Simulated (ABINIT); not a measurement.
# BN (P6_3/mmc): a self-consistent loop beyond G0W0, cycle by cycle, part 3 of 3

Wanted: G0W0 and self-consistent gaps of BN (P6_3/mmc), with the cost of the cycles.

ABINIT 10.8.3; LDA and many-body steps on it, plane waves. Known limits of the many-body steps: not at the basis limit; coarse k mesh.

So far. Step 7 (evGW0, cycle 3): Against the cycle before, the gap moves by +0.005 eV. Step 10 (evGW, cycle 1): Against G0W0 in ABINIT (6×6×2 mesh, 182 bands, screening to 244.9 eV, Godby-Needs plasmon pole), the gap moves by +0.689 eV.

### Step 12. Screening, 6×6×2 mesh, 182 bands, screening to 244.9 eV

This step: RPA screening on LDA from quasiparticle energies, plane waves, norm-conserving pseudopotentials.

run.abi

```
acell 3*1.0 Angstrom
rprim 
  2.503989999987 0.000000000003 0.000000000000
  -1.251994999996 2.168518950810 0.000000000000
  0.000000000000 0.000000000000 6.661200000000
ntypat 2
znucl 5 7
natom 4
typat 1 1 2 2
xred 
  0.333333333333 0.666666666667 0.250000000000
  0.666666666667 0.333333333333 0.750000000000
  0.333333333333 0.666666666667 0.750000000000
  0.666666666667 0.333333333333 0.250000000000
pp_dirpath "pseudos"
pseudos "B.upf, N.upf"
ecut 36
ngkpt 6 6 2
nshiftk 1
shiftk 0 0 0
kptopt 1
chksymbreak 0
istwfk *1
occopt 1
irdwfk 1
optdriver 3
nband 182
ecuteps 9
inclvkb 2
awtr 1
symchi 1
irdqps 1
gwcalctyp 10
nqptdm 13
qptdm 
  0.1666666667 0.0000000000 0.0000000000
  0.3333333333 0.0000000000 0.0000000000
  0.5000000000 0.0000000000 0.0000000000
  0.1666666667 0.1666666667 0.0000000000
  0.3333333333 0.1666666667 0.0000000000
  0.3333333333 0.3333333333 0.0000000000
  0.0000000000 0.0000000000 0.5000000000
  0.1666666667 0.0000000000 0.5000000000
  0.3333333333 0.0000000000 0.5000000000
  0.5000000000 0.0000000000 0.5000000000
  0.1666666667 0.1666666667 0.5000000000
  0.3333333333 0.1666666667 0.5000000000
  0.3333333333 0.3333333333 0.5000000000
indata_prefix "in"
outdata_prefix "out"
tmpdata_prefix "tmp"
```

mrgscr.stdin

```
2
merged
q0_SCR
out_SCR
1
```

Launch:

```sh
$ OMP_NUM_THREADS=1 mpirun -n 4 abinit run.abi > log; mrgscr < mrgscr.stdin
```

The program printed:

```text
.Version 10.8.3 of ABINIT. v10.8.2 released Aug 2026.

 Symmetries : space group P6_3/m m c (#194); Bravais hP (primitive hexag.)
[... echo of the input left out ...]
== DATASET  1 ==================================================================
-   mpi_nproc: 4, omp_nthreads: 1 (-1 if OMP is not activated)

--- !DatasetInfo
iteration_state: {dtset: 1, }
dimensions: {natom: 4, nkpt: 14, mband: 182, nsppol: 1, nspinor: 1, nspden: 1, mpw: 2542, }
cutoff_energies: {ecut:  36.0, pawecutdg:  -1.0, }
[...]
q-point number  1        q = ( 0.166667, 0.000000, 0.000000) [r.l.u.]
--------------------------------------------------------------------------------
[... chi0 elements left out ...]
  Average fulfillment of the sum rule on Im[epsilon] for q-point    2 :    108.39  [%]

--------------------------------------------------------------------------------
  q-point number  2        q = ( 0.333333, 0.000000, 0.000000) [r.l.u.]
--------------------------------------------------------------------------------
[... chi0 elements left out ...]
  Average fulfillment of the sum rule on Im[epsilon] for q-point    3 :    101.36  [%]

 [... 11 further q-points ...]
```

Run time: 93 s. Hardware: 4 MPI ranks of Arm Neoverse V1, shared host; peak memory 1.2 GiB; 6.2 min of CPU time.

Numbers from this step:

```
plasma frequency                    : 24.70 eV
plane waves in the screening matrix : 311
```

This screening reads the quasiparticle levels of the cycle before.

### Step 13. evGW, cycle 2

This step: evGW on LDA, plane waves, norm-conserving pseudopotentials.

Changes to run.abi since step 12:

```diff
@@ -25,12 +25,10 @@
 irdwfk 1
-optdriver 3
+optdriver 4
 nband 182
-ecuteps 9
-inclvkb 2
-awtr 1
-symchi 1
-irdqps 1
 gwcalctyp 10
-nqptdm 13
-qptdm 
+ecutsigx 36
+symsigma 1
+nkptgw 14
+kptgw 
+  0.0000000000 0.0000000000 0.0000000000
   0.1666666667 0.0000000000 0.0000000000
@@ -48,2 +46,21 @@
   0.3333333333 0.3333333333 0.5000000000
+bdgw 
+  1 14
+  1 14
+  1 14
+  1 14
+  1 14
+  1 14
+  1 14
+  1 14
+  1 14
+  1 14
+  1 14
+  1 14
+  1 14
+  1 14
+ecuteps 9
+irdscr 1
+ppmodel 1
+irdqps 1
 indata_prefix "in"
```

Launch:

```sh
$ OMP_NUM_THREADS=1 mpirun -n 4 abinit run.abi > log
```

The program printed:

```text
.Version 10.8.3 of ABINIT. v10.8.2 released Aug 2026.

 Symmetries : space group P6_3/m m c (#194); Bravais hP (primitive hexag.)
[... echo of the input left out ...]
== DATASET  1 ==================================================================
-   mpi_nproc: 4, omp_nthreads: 1 (-1 if OMP is not activated)

--- !DatasetInfo
iteration_state: {dtset: 1, }
dimensions: {natom: 4, nkpt: 14, mband: 182, nsppol: 1, nspinor: 1, nspden: 1, mpw: 2542, }
cutoff_energies: {ecut:  36.0, pawecutdg:  -1.0, }
[...]
.  kptgw no:  3; Maximum DeltaE = (  -0.079  -0.014) for band index:  1
[...]
.  kptgw no: 13; Maximum DeltaE = (  -0.044  -0.000) for band index:  5
.  kptgw no: 14; Maximum DeltaE = (  -0.056  -0.001) for band index:  3

== END DATASET(S) ==============================================================
================================================================================

 -outvars: echo values of variables after computation  --------
           etotal      0.0000000000E+00
            nband         182
             nkpt          14
          spgroup         194
 [... the other variables as echoed above ...]

 Calculation completed.
```

Run time: 25 min. Hardware: 4 MPI ranks; peak memory 1.6 GiB; 1.7 h of CPU time.

Numbers from this step:

```
quasiparticle gap on the mesh                         : 6.5 eV
gap of the density functional on the mesh             : 4.124 eV
k of the valence top                                  : 0.3333, 0.3333, 0.5
k of the conduction bottom                            : 0.5, 0, 0
least direct quasiparticle gap on the computed points : 6.976 eV
```

Against the cycle before, the gap moves by +0.060 eV.

### Step 14. The runs together

Times are wall times on 4 MPI ranks of Arm Neoverse V1, shared host, good to a factor of about two. A run's time includes the screening step that it read.

```csv
run,mesh,bands,screening cutoff (eV),DFT gap (eV),gap on the mesh (eV),direct (eV),ε∞ used,time
G0W0,6×6×2,182,244.9,4.124,5.751,6.202,4.36,3.3 min
"evGW0, cycle 1",6×6×2,182,244.9,4.124,6.122,6.591,4.36,27 min
"evGW0, cycle 2",6×6×2,182,244.9,4.124,5.991,6.448,4.36,27 min
"evGW0, cycle 3",6×6×2,182,244.9,4.124,5.996,6.455,4.36,27 min
"evGW, cycle 1",6×6×2,182,244.9,4.124,6.440,6.916,3.66,27 min
"evGW, cycle 2",6×6×2,182,244.9,4.124,6.500,6.976,3.55,27 min
```

### Step 15. Summary of results

| Property | Result |
| --- | --- |
| G0W0 | 5.751 eV |
| evGW0, cycle 1 | 6.122 eV |
| evGW0, cycle 2 | 5.991 eV |
| evGW0, cycle 3 | 5.996 eV |
| evGW, cycle 1 | 6.440 eV |
| evGW, cycle 2 | 6.500 eV |
| known limits | not at the basis limit; coarse k mesh |

What this shows: Only the bands that the input lists are updated; the others, empty or deep, keep the functional's energies or take a rigid shift. The evGW loop starts from the last levels of evGW0, so its cycles and time come on top of those. evGW0 ends at 6.00 eV, +0.25 eV from G0W0, after 3 cycles that took 75 min beside the first screening; the last moved the gap by 0.005 eV. evGW ends at 6.50 eV, +0.75 eV from G0W0, after 2 cycles that took 53 min beside the first screening; the last moved the gap by 0.060 eV, so the loop had not settled. The first cycle of evGW0 takes the full correction, without the factor Z, so it overshoots the one-shot value. Against experiment, by evGW, cycle 2: the gap of 6.50 eV lies +0.52 eV from the measured 5.98 eV (exciton, quoted 2008). An exciton line or allowed optical edge lies below the quasiparticle gap by the binding energy; a forbidden edge can push the onset above it. These are gaps on the mesh, at modest bands and cutoff. The calculation has static nuclei and no excitons; a measured gap holds zero-point and thermal motion, which mostly lowers it. Bands and cutoff are finite, so the gap is not at the basis limit. The miss can reach some tenths of an eV and take either sign; the mesh is an error of its own. The 6×6×2 mesh is coarse for this cell, which bears on the long-range parts of exchange and screening. In the updated screening the q = 0 part is built from Kohn-Sham bands under a rigid shift, the other q from the quasiparticle levels.

[Paths, hosts, dates, memory and timing lines, banners, echoed tables and standing remarks are left out of the program output.]

[Logs are printed without paths, hosts, clocks, repeated set-up lines and the standing remarks that a program may print on its own settings, such as how far it seeks lower states.]

[Runs of the session that timed out or met a known fault of the program may be left out.]

[Hosts, paths, dates, database ids (printed as entryN), source tags and the programs' standing remarks are cut or masked in the printed files.]

[G0W0 gaps are taken among the corrected bands and points alone; a level outside them can change the order at an edge.]

[Where the unnamed code stands beside ABINIT at settings called matched, ABINIT's density can come from a denser mesh and the files from another edition; pairs whose starting gaps differed by over 0.03 eV were left out, so agreement reads better than it is.]
